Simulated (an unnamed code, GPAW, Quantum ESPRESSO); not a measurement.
# Bands by layer and vacuum level of the (001) face of ScSi2 (slab Sc3Si4), part 2 of 3

Wanted: the bands by layer, the work function or ionisation potential, and valence spectra of the (001) face of ScSi2 (slab Sc3Si4).

unnamed code, Quantum ESPRESSO 7.5 and GPAW 26.7.0; DFT, PBEsol, plane-wave PAW, default files, scalar-relativistic (the session's first sound run).

So far, work function, upper face (eV): step 2 (relaxation) 3.89.

## Step 3: Layer-resolved bands, DOS and potential (continued)

From the Fermi level. Table of planar mean, electrostatic potential by z:

| z (Å) | planar mean, electrostatic potential (eV) |
| --- | --- |
| 0.0 | 3.89 |
| 0.5 | 3.89 |
| 1.0 | 3.89 |
| 1.5 | 3.89 |
| 2.0 | 3.89 |
| 2.5 | 3.89 |
| 3.0 | 3.88 |
| 3.5 | 3.87 |
| 4.0 | 3.83 |
| 4.5 | 3.72 |
| 5.0 | 3.43 |
| 5.5 | 2.72 |
| 6.0 | 1.05 |
| 6.5 | -2.90 |
| 7.0 | -9.20 |
| 7.5 | -8.85 |
| 8.0 | -5.06 |
| 8.5 | -12.4 |
| 9.0 | -19.4 |
| 9.5 | -11.1 |
| 10.0 | -3.77 |
| 10.5 | -7.57 |
| 11.0 | -9.85 |
| 11.5 | -4.80 |
| 12.0 | -5.84 |
| 12.5 | -16.9 |
| 13.0 | -17.4 |
| 13.5 | -6.76 |
| 14.0 | -6.40 |
| 14.5 | -10.4 |
| 15.0 | -6.00 |
| 15.5 | -0.419 |
| 16.0 | 2.07 |
| 16.5 | 3.17 |
| 17.0 | 3.62 |
| 17.5 | 3.79 |
| 18.0 | 3.86 |
| 18.5 | 3.88 |
| 19.0 | 3.88 |
| 19.5 | 3.89 |
| 20.0 | 3.89 |
| 20.5 | 3.89 |
| 21.0 | 3.89 |
| 21.5 | 3.89 |

The intensity has structure finer than the step of the table below, so its rows give means over 1 eV, whole bins alone (the curve runs from -30.0 to 1.43 eV). Peaks (eV: height): Sc L-alpha -0.5: 99.8; Si K-beta -4.5: 99.9; Si K-beta, E along x -5.0: 89.8; Si K-beta, E along y -5.0: 89.8; Si K-beta, E along z -3.7: 156.

Shapes are the site's partial DOS without matrix elements, which overweights lines from ligand s bands. Table of intensity by emission energy less the core level's binding energy, zero at the Fermi level; means over each step; values in % of the unpolarised maximum:

| emission energy less the core level's binding energy (eV) | Sc L-alpha | Si K-beta | Si K-beta, E along x | Si K-beta, E along y | Si K-beta, E along z | Si L2,3 |
| --- | --- | --- | --- | --- | --- | --- |
| -29 | 0.152 | 1.87 | 1.72 | 1.72 | 2.17 | 1.16 |
| -28 | 0.180 | 2.23 | 2.02 | 2.02 | 2.63 | 1.39 |
| -27 | 0.131 | 1.55 | 1.42 | 1.42 | 1.81 | 0.958 |
| -26 | 0.0926 | 0.919 | 0.869 | 0.869 | 1.02 | 0.647 |
| -25 | 0.0797 | 0.633 | 0.624 | 0.624 | 0.650 | 0.559 |
| -24 | 0.0784 | 0.520 | 0.535 | 0.535 | 0.492 | 0.565 |
| -23 | 0.0825 | 0.484 | 0.515 | 0.515 | 0.422 | 0.620 |
| -22 | 0.0903 | 0.490 | 0.536 | 0.536 | 0.396 | 0.716 |
| -21 | 0.102 | 0.524 | 0.588 | 0.588 | 0.395 | 0.857 |
| -20 | 0.117 | 0.584 | 0.670 | 0.670 | 0.412 | 1.06 |
| -19 | 0.138 | 0.677 | 0.793 | 0.793 | 0.444 | 1.37 |
| -18 | 0.167 | 0.813 | 0.973 | 0.973 | 0.493 | 1.85 |
| -17 | 0.210 | 1.02 | 1.25 | 1.25 | 0.560 | 2.68 |
| -16 | 0.279 | 1.36 | 1.71 | 1.71 | 0.654 | 4.32 |
| -15 | 0.413 | 2.02 | 2.63 | 2.63 | 0.791 | 8.66 |
| -14 | 0.771 | 3.64 | 4.96 | 4.96 | 1.02 | 25.8 |
| -13 | 1.81 | 7.69 | 10.8 | 10.8 | 1.38 | 67.2 |
| -12 | 3.69 | 13.6 | 19.5 | 19.5 | 1.76 | 94.2 |
| -11 | 5.17 | 17.4 | 25.0 | 25.0 | 2.19 | 93.5 |
| -10 | 4.66 | 19.0 | 27.1 | 27.1 | 2.89 | 61.0 |
| -9 | 5.52 | 26.1 | 36.9 | 36.9 | 4.42 | 59.1 |
| -8 | 5.76 | 29.3 | 39.7 | 39.7 | 8.49 | 46.6 |
| -7 | 6.97 | 41.4 | 50.0 | 50.0 | 24.2 | 32.5 |
| -6 | 11.1 | 67.2 | 72.6 | 72.6 | 56.6 | 25.4 |
| -5 | 17.8 | 93.0 | 87.4 | 87.4 | 104 | 18.2 |
| -4 | 24.5 | 93.4 | 65.4 | 65.4 | 149 | 8.23 |
| -3 | 37.4 | 64.6 | 30.0 | 30.0 | 134 | 6.53 |
| -2 | 72.8 | 44.9 | 22.3 | 22.3 | 90.2 | 18.6 |
| -1 | 90.4 | 35.3 | 27.4 | 27.4 | 50.6 | 28.3 |
| 0 | 65.5 | 20.2 | 17.5 | 17.5 | 23.9 | 23.5 |

Sums over each group's atoms; left-over states aren't shared out by site. Site centres, by row:

| group | element | shell | occupied states | centre of occupied part (eV) | centre up to the window's top (eV) |
| --- | --- | --- | --- | --- | --- |
| layer 1 | Sc | 4s | 0.7643 | -2.939 | -2.245 |
| layer 1 | Sc | 3p | 5.927 | -28.39 | -28.39 |
| layer 1 | Sc | 3d | 1.972 | -2.27 | -0.8057 |
| layer 2 | Si | 3s | 2.104 | -9.436 | -8.996 |
| layer 2 | Si | 3p | 6.108 | -5.555 | -5.19 |
| layer 3 | Sc | 4s | 0.363 | -8.03 | -7.528 |
| layer 3 | Sc | 3p | 5.89 | -27.95 | -27.95 |
| layer 3 | Sc | 3d | 2.248 | -3.112 | -2.068 |
| other layers | Si | 3s | 2.104 | -9.436 | -8.996 |
| other layers | Si | 3p | 6.108 | -5.555 | -5.19 |
| other layers | Sc | 4s | 0.7643 | -2.939 | -2.245 |
| other layers | Sc | 3p | 5.927 | -28.39 | -28.39 |
| other layers | Sc | 3d | 1.972 | -2.27 | -0.8057 |

The spectra weight each projected shell by its atomic cross section (Dirac–Hartree–Slater) and angular factor, for unpolarised light with the analyser at 54.7° from the beam. Broadening, on top of any smearing of the DOS itself: a Gaussian of 0.6 eV and a Lorentzian of 0.2 eV plus 0.08 times the binding energy (full widths), Fermi edge at 300 K. Each atom is damped by exp[−depth/(λ cos θ)], θ = 30° from the normal, λ from the universal curve. Curves are cut 10 eV under the photon energy, above any shell that the free atom's threshold puts out of reach, or at the lower edge of the window: 11.2 eV at 21.2 eV, 30 eV at 100 eV, 30 eV at 1486.7 eV, 30 eV at 8047.8 eV and 30 eV at 9251.7 eV. A star in tables and legends marks shells that hold the states left over by the projection (1.2 % of the filled ones), a stand-in for orbitals that the files don't project on. Dipole terms alone, which is rough above 3 keV; no background, satellites or final-state effects.

Share of each shell in the spectrum's area (%), by photon energy:

| shell | 21.2 eV | 100 eV | 1486.7 eV | 8047.8 eV | 9251.7 eV |
| --- | --- | --- | --- | --- | --- |
| Sc 4s | 0.7 | 0.7 | 1.5 | 5.3 | 5.9 |
| Sc 3p | 0.0 | 49.2 | 83.7 | 71.3 | 69.5 |
| Sc 3d | 89.7 | 33.2 | 1.4 | 0.2 | 0.2 |
| Si 3s | 1.5 | 4.5 | 8.9 | 20.9 | 22.4 |
| Si 3p | 7.9 | 12.3 | 4.3 | 2.1 | 2.0 |

Regions along c: top from 12.3 to 18.5 Å, middle from 9.5 to 12.3 Å.

States with weight above 0.08 nearest the zero at K of the zone, within the window kept, -7.9 to 1.4 eV (levels that the program groups as degenerate share a row):

| E (eV) | weight, total | weight, top | weight, middle |
| --- | --- | --- | --- |
| -7.16 | 1.00 | 0.38 | 0.25 |
| -6.63 | 1.00 | 0.41 | 0.18 |
| -3.38 | 2.00 | 0.50 | 1.00 |
| -2.57 | 2.00 | 0.61 | 0.78 |
| 0.14 | 2.00 | 0.91 | 0.18 |
| 0.41 | 2.00 | 0.96 | 0.09 |
| 1.28 | 1.00 | 0.34 | 0.32 |

States with weight above 0.08 nearest the zero at Γ of the zone, within the window kept, -7.9 to 1.4 eV (levels that the program groups as degenerate share a row):

| E (eV) | weight, total | weight, top | weight, middle |
| --- | --- | --- | --- |
| -5.11 | 1.00 | 0.36 | 0.28 |
| -3.38 | 2.00 | 0.72 | 0.56 |
| -2.95 | 2.00 | 0.85 | 0.29 |
| -2.13 | 1.00 | 0.34 | 0.31 |
| -1.04 | 2.00 | 0.63 | 0.74 |
| -0.49 | 1.00 | 0.44 | 0.12 |
| -0.28 | 2.00 | 0.90 | 0.19 |
| -0.04 | 1.00 | 0.45 | 0.10 |
| 0.49 | 2.00 | 0.56 | 0.89 |
| 0.57 | 1.00 | 0.45 | 0.09 |

States with weight above 0.08 nearest the zero at M of the zone, within the window kept, -7.9 to 1.4 eV (levels that the program groups as degenerate share a row):

| E (eV) | weight, total | weight, top | weight, middle |
| --- | --- | --- | --- |
| -4.67 | 1.00 | 0.40 | 0.19 |
| -3.94 | 1.00 | 0.26 | 0.49 |
| -3.36 | 1.00 | 0.24 | 0.53 |
| -3.31 | 1.00 | 0.29 | 0.42 |
| -2.50 | 1.00 | 0.35 | 0.30 |
| -2.26 | 1.00 | 0.44 | 0.12 |
| -0.57 | 1.00 | 0.34 | 0.32 |
| 0.46 | 1.00 | 0.49 | 0.01 |
| 0.49 | 1.00 | 0.50 | 0.01 |
| 1.06 | 1.00 | 0.27 | 0.46 |

The largest force component on a free atom is 0.006 eV/Å, so the atoms are at rest for these settings too. At the Fermi level the DOS is 4.81 states/eV a cell, and on the broadened curves Sc 3d holds 64 % of the total there.

## Step 4: Quantum ESPRESSO: self-consistent run

This step: DFT, PBEsol, plane waves, ultrasoft GBRV pseudopotentials, scalar-relativistic (Quantum ESPRESSO 7.5).

The main run's cell is run in Quantum ESPRESSO, with other potentials, to see which digits hang on the program.

Input file scf.in:

```
&control
  calculation = 'scf'
  prefix = 'pes'
  outdir = './tmp'
  pseudo_dir = './pp'
  tprnfor = .true.
/
&system
  ibrav = 0
  nat = 7
  ntyp = 2
  ecutwfc = 40.0
  ecutrho = 200.0
  occupations = 'smearing'
  nbnd = 33
  smearing = 'fd'
  degauss = 0.00367
/
&electrons
  conv_thr = 4.2e-08
  mixing_beta = 0.3
  electron_maxstep = 120
  mixing_mode = 'local-TF'
/
ATOMIC_SPECIES
Sc 44.9559 sc_pbesol_v1.uspp.F.UPF
Si 28.0850 si_pbesol_v1.uspp.F.UPF
CELL_PARAMETERS angstrom
 3.660000000 0.000000000 0.000000000
 -1.830000000 3.169652978 0.000000000
 0.000000000 0.000000000 21.740000000
ATOMIC_POSITIONS crystal
Sc -0.000000000 -0.000000000 0.667801592
Si 0.333333333 0.666666667 0.586938236
Si 0.666666667 0.333333333 0.586938236
Sc 0.000000000 0.000000000 0.500000000
Si 0.333333333 0.666666667 0.413061764
Si 0.666666667 0.333333333 0.413061764
Sc 0.000000000 -0.000000000 0.332198408
K_POINTS automatic
12 12 1 0 0 0
```

Command:

```
$ OMP_NUM_THREADS=1 mpirun -n 4 pw.x -nk 4 -in scf.in > scf.out
```

This step gave:

| Quantity | Value |
| --- | --- |
| free energy | -4366.9816 eV |
| Fermi energy | 3.325 eV |

## Step 5: Quantum ESPRESSO: planar potential

pp.x writes the bare plus Hartree potential and average.x takes its planar mean, whose flat part in the vacuum is the vacuum level.

Input file pp.in:

```
&inputpp
  prefix = 'pes'
  outdir = './tmp'
  filplot = 'v.dat'
  plot_num = 11
/
```

Input file average.in:

```
1
v.dat
1.0
400
3
3.779
```

Command:

```
$ OMP_NUM_THREADS=1 pp.x -in pp.in > pp.out
$ OMP_NUM_THREADS=1 average.x < average.in > average.out
```

This step gave:

```yaml
work_function_upper_face: 3.893 eV
work_function_lower_face: 3.893 eV
```

The planar mean, electrostatic potential oscillates, so the rows of the table below give means over windows of 2.01 Å about each position, cut where the curve ends. Its maxima inside the range that stand out by 2 % of the span (Å: eV): 8.0: -5.06, 10.0: -3.75, 11.7: -3.75, 13.8: -5.06. Its minima: 7.2: -10.1, 9.0: -19.3, 10.9: -9.91, 12.8: -19.3, 14.5: -10.1.

From the Fermi level. Table of planar mean, electrostatic potential by z; means over each step:

| z (Å) | planar mean, electrostatic potential (eV) |
| --- | --- |
| 1.00 | 3.89 |
| 3.01 | 3.88 |
| 5.02 | 3.09 |
| 7.03 | -5.82 |
| 9.04 | -11.5 |
| 11.05 | -6.58 |
| 13.06 | -11.7 |
| 15.07 | -4.45 |
| 17.08 | 3.49 |
| 19.09 | 3.89 |
| 21.10 | 3.89 |

## Step 6: Projected DOS and spectra

projwfc.x splits the states by atom and shell, which the spectra need, since each shell has its own cross section.

Input file projwfc.in:

```
&projwfc
  prefix = 'pes'
  outdir = './tmp'
  filpdos = 'pes'
  ngauss = 0
  degauss = 0.01102
  DeltaE = 0.05
  Emin = -26.67
  Emax = 15.33
/
```

Command:

```
$ OMP_NUM_THREADS=1 mpirun -n 4 projwfc.x -in projwfc.in > projwfc.out
```

Numbers from this step:

```
share of occupied states in no projected shell : 0.008 of the occupied states in the window
DOS at the Fermi level                         : 4.814 states/eV/cell
```

The DOS has structure finer than the step of the table below, so its rows give means over 2 eV, whole bins alone (the curve runs from -30.0 to 1.43 eV). Peaks (eV: height): total -28.4: 35.0, -28.0: 20.8, 0.3: 7.53; Si 3p -5.9: 1.79, -4.8: 2.86, -4.3: 2.57, -3.8: 2.43; Sc 3d -1.9: 2.19, -1.0: 1.92, 0.3: 4.67, 1.1: 5.41; Si 3s -12.9: 0.624, -12.5: 0.696, -11.6: 0.648, -11.0: 1.13; Sc 4p -12.5: 0.423, -0.5: 1.29, 0.3: 1.45, 1.2: 0.558.

DOS against E, zero at the Fermi level; means over each step; values in states/eV/cell:

| E (eV) | total | Si 3p | Sc 3d | Si 3s | Sc 4p | Sc 4s | Sc 3p |
| --- | --- | --- | --- | --- | --- | --- | --- |
| -28 | 9.00 | 0.0865 | 0.00446 | 0.00875 | 0.0414 | 0.00568 | 8.85 |
| -26 | 0 | 0 | 0 | 0 | 0 | 0 | 0 |
| -24 | 0 | 0 | 0 | 0 | 0 | 0 | 0 |
| -22 | 0 | 0 | 0 | 0 | 0 | 0 | 0 |
| -20 | 0 | 0 | 0 | 0 | 0 | 0 | 0 |
| -18 | 0 | 0 | 0 | 0 | 0 | 0 | 0 |
| -16 | 0 | 0 | 0 | 0 | 0 | 0 | 0 |
| -14 | 0.188 | 0.0104 | 0.00219 | 0.0942 | 0.0441 | 0.0371 | 0 |
| -12 | 1.30 | 0.246 | 0.0675 | 0.595 | 0.309 | 0.0747 | 0 |
| -10 | 0.934 | 0.355 | 0.0863 | 0.378 | 0.0977 | 0.0141 | 0 |
| -8 | 0.936 | 0.515 | 0.0887 | 0.282 | 0.0337 | 0.0135 | 0 |
| -6 | 1.96 | 1.42 | 0.185 | 0.146 | 0.0961 | 0.107 | 0 |
| -4 | 2.83 | 1.99 | 0.447 | 0.0401 | 0.240 | 0.0936 | 0 |
| -2 | 2.31 | 0.712 | 1.18 | 0.102 | 0.164 | 0.0774 | 0 |
| 0 | 4.77 | 0.638 | 2.76 | 0.215 | 0.738 | 0.261 | 0 |

Maxima picked by a test of local sharpness, so broad peaks and shoulders can be missing; peaks within 0.45 eV of a curve's cut are left out. Valence peaks, by row:

| photon energy (eV) | binding energy (eV) | height (% of the maximum within 13 eV) | main shell | its share (%) |
| --- | --- | --- | --- | --- |
| 21.2 | 10.75 | 4.015 | Sc 3d | 79.52 |
| 21.2 | 3.195 | 23.9 | Sc 3d | 91.07 |
| 21.2 | 1.845 | 69.62 | Sc 3d | 97.55 |
| 21.2 | 0.2954 | 100 | Sc 3d | 97.6 |
| 150 | 28.35 | 254.5 | Sc 3p | 99.83 |
| 150 | 11.05 | 9.685 | Sc 3d | 32.81 |
| 150 | 8.845 | 9.725 | Sc 3d | 34.63 |
| 150 | 3.245 | 25.71 | Sc 3d | 65.32 |
| 150 | 1.845 | 64.83 | Sc 3d | 88.83 |
| 150 | 0.2954 | 100 | Sc 3d | 89.68 |
| 1487 | 28.3 | 1359 | Sc 3p | 99.88 |
| 1487 | 11.15 | 62.33 | Si 3s | 74.25 |
| 1487 | 8.945 | 49.44 | Si 3s | 65 |
| 1487 | 5.795 | 48.54 | Si 3p | 49.75 |
| 1487 | 4.845 | 59.16 | Si 3p | 60.45 |
| 1487 | 1.895 | 59.01 | Sc 3d | 33.67 |
| 1487 | 0.3954 | 100 | Si 3s | 30.15 |
| 5415 | 28.25 | 956.8 | Sc 3p | 99.84 |
| 5415 | 11.2 | 78.86 | Si 3s | 85.92 |
| 5415 | 8.995 | 57.71 | Si 3s | 81.77 |
| 5415 | 5.845 | 42.37 | Si 3s | 47.68 |
| 5415 | 4.895 | 44.41 | Si 3p | 38.37 |
| 5415 | 1.895 | 43.58 | Si 3s | 47.07 |
| 5415 | 0.3954 | 100 | Si 3s | 44.21 |
| 5950 | 28.25 | 911.1 | Sc 3p | 99.84 |
| 5950 | 11.2 | 78.96 | Si 3s | 86.48 |
| 5950 | 8.995 | 57.57 | Si 3s | 82.6 |
| 5950 | 5.845 | 41.67 | Si 3s | 48.85 |
| 5950 | 4.895 | 43.26 | Si 3p | 36.5 |
| 5950 | 1.895 | 42.81 | Si 3s | 48.28 |
| 5950 | 0.3954 | 100 | Si 3s | 44.55 |

Spectra as before, but with a recipe of its own (widths, and in some runs the light), which changes peak heights and what is resolved: Gaussian 0.35 eV, Lorentzian 0.05 eV plus 0.08 times the binding energy, unpolarised light, analyser at 45°, emission 75° from the normal, Fermi edge at 20 K; some photon energies differ too.

## Step 7: Quantum ESPRESSO: bands

The bands are solved at chosen points on the fixed potential, and their plane-wave coefficients give each state's share by layer.

bands.in, as its differences from scf.in of step 4:

```diff
@@ -1,3 +1,3 @@
 &control
-  calculation = 'scf'
+  calculation = 'bands'
   prefix = 'pes'
@@ -5,3 +5,3 @@
   pseudo_dir = './pp'
-  tprnfor = .true.
+  verbosity = 'high'
 /
@@ -23,2 +23,3 @@
   mixing_mode = 'local-TF'
+  diago_full_acc = .true.
 /
@@ -39,3 +40,12 @@
 Sc 0.000000000 -0.000000000 0.332198408
-K_POINTS automatic
-12 12 1 0 0 0
+K_POINTS crystal
+48
+ 0.33333333 0.33333333 0.00000000 1
+ 0.31666667 0.31666667 0.00000000 1
+ 0.30000000 0.30000000 0.00000000 1
+ 0.28333333 0.28333333 0.00000000 1
+ 0.26666667 0.26666667 0.00000000 1
+ 0.25000000 0.25000000 0.00000000 1
+ ! [... 40 more points ...]
+ 0.36666667 0.26666667 0.00000000 1
+ 0.35000000 0.30000000 0.00000000 1
```

Command:

```
$ OMP_NUM_THREADS=1 mpirun -n 4 pw.x -nk 4 -in bands.in > bands.out
```

A(k,E), total over k along the path and E. Zero: Fermi level.

Ten even steps from '_' (0.0 eV⁻¹) to '@' (6.8 eV⁻¹), each cell a mean:
```
**==--..__::==**--::==**%%##++====##@@##++==--::------====**
..::::::::..::++%%##::......::++%%**++++--------------::::..
==----++++==::....==##########**==##++--::::==++++====----==
####**====++++==----==++--++++====..____..--::....::++++**##
__..------==++**++++++**%%**==**--::::----....__::::__..::__
______..::..--**@@@@@@++--++##++======::..::::::..____..____
________..==----..__..==++==::==++==..______________..______
______::::..----..______________..::==--..________....______
__..::....::____..::::::::::::::::::----==--....::--::..____
--::__..::____________......__________::----====--......::--
::----..______________::==::______________::..______..::--::
==--::::____________::******--..____________==++++++++----==
..::....::..______==++--..--++==--______::::......::::::::..
____::..__::::..==----______::::::++++--..__::::::..________
______....__..++----..________--::----==++++--::..__________
________..::==::--==::::::::::----____..--::----==__________
__________++--__--______________::....::________..--________
______..==....++..______________..==::____________..--______
____::--..__..::::::__________..::--..______________::--..__
::::--..____--____..::::::::::..____--________________::::::
::::______--..______________________..::________________::::
________..::__________________________::..__________________
```
Columns: k along the path (Å⁻¹) from 0 to 2.71; rows upwards: E (eV) from -7.7 to 1.61.

Peaks of A(k,E) at the labelled points: for each region the eleven nearest the zero at most, each over 6 % of that point's highest, and the highest may be left out; weight and spread sum the levels within three half widths or 0.3 eV, so near peaks share levels. Peaks of the spectral function, the first 40 of 81 rows:

| point | weight on | E (eV) | A (1/eV) | weight near the peak | rms spread of levels (eV) |
| --- | --- | --- | --- | --- | --- |
| K | total | -7.16 | 4.056 | 1 | 0 |
| K | total | -6.64 | 4.069 | 1 | 0 |
| K | total | -3.38 | 8.031 | 2 | 0 |
| K | total | -2.56 | 7.944 | 2 | 0 |
| K | total | 0.14 | 8.653 | 4 | 0.136 |
| K | total | 0.42 | 8.638 | 4 | 0.136 |
| K | total | 1.28 | 4.656 | 2 | 0.149 |
| K | total | 1.62 | 6.945 | 2 | 0.041 |
| K | top | -7.16 | 1.48 | 0.364 | 0 |
| K | top | -6.64 | 1.632 | 0.402 | 0 |
| K | top | -3.38 | 1.96 | 0.486 | 0 |
| K | top | -2.56 | 2.364 | 0.596 | 0 |
| K | top | 0.14 | 3.913 | 1.853 | 0.136 |
| K | top | 0.42 | 4.073 | 1.853 | 0.136 |
| K | top | 1.28 | 1.593 | 0.625 | 0.148 |
| K | top | 1.64 | 2.728 | 0.769 | 0.04 |
| K | middle | -7.16 | 1.096 | 0.272 | 0 |
| K | middle | -6.64 | 0.804 | 0.195 | 0 |
| K | middle | -3.38 | 4.111 | 1.027 | 0 |
| K | middle | -2.56 | 3.216 | 0.809 | 0 |
| K | middle | 0.14 | 0.827 | 0.293 | 0.129 |
| K | middle | 0.42 | 0.491 | 0.293 | 0.129 |
| K | middle | 1.28 | 1.469 | 0.75 | 0.147 |
| K | middle | 1.58 | 2 | 0.461 | 0.021 |
| Γ | total | -6.72 | 4.002 | 1 | 0 |
| Γ | total | -5.12 | 4.009 | 1 | 0 |
| Γ | total | -3.38 | 8.237 | 2 | 0 |
| Γ | total | -2.96 | 8.307 | 2 | 0 |
| Γ | total | -2.14 | 4.145 | 1 | 0 |
| Γ | total | -1.04 | 8.218 | 2 | 0 |
| Γ | total | -0.48 | 5.348 | 3 | 0.102 |
| Γ | total | -0.28 | 9.1 | 4 | 0.159 |
| Γ | total | -0.04 | 5.245 | 3 | 0.11 |
| Γ | total | 0.5 | 10.34 | 3 | 0.039 |
| Γ | total | 1.5 | 10.45 | 3 | 0.034 |
| Γ | top | -6.72 | 1.043 | 0.26 | 0 |
| Γ | top | -5.12 | 1.413 | 0.352 | 0 |
| Γ | top | -3.38 | 2.923 | 0.705 | 0 |
| Γ | top | -2.96 | 3.424 | 0.83 | 0 |
| Γ | top | -2.14 | 1.447 | 0.348 | 0 |

Levels are drawn here with a half width of 0.08 eV, so heights of A(k,E) don't compare between steps with other widths.

(Part 2 of 3 ends here.)

[Logs are printed without paths, hosts, clocks, repeated set-up lines and the standing remarks that a program may print on its own settings, such as how far it seeks lower states.]

[Hosts, paths, dates, database ids (printed as entryN), source tags and the programs' standing remarks are cut or masked in the printed files.]

[Maps of the electrostatic potential energy from the unnamed code leave out the sawtooth potential of an applied field or a dipole correction, so their vacuum need not be flat; work functions include it.]
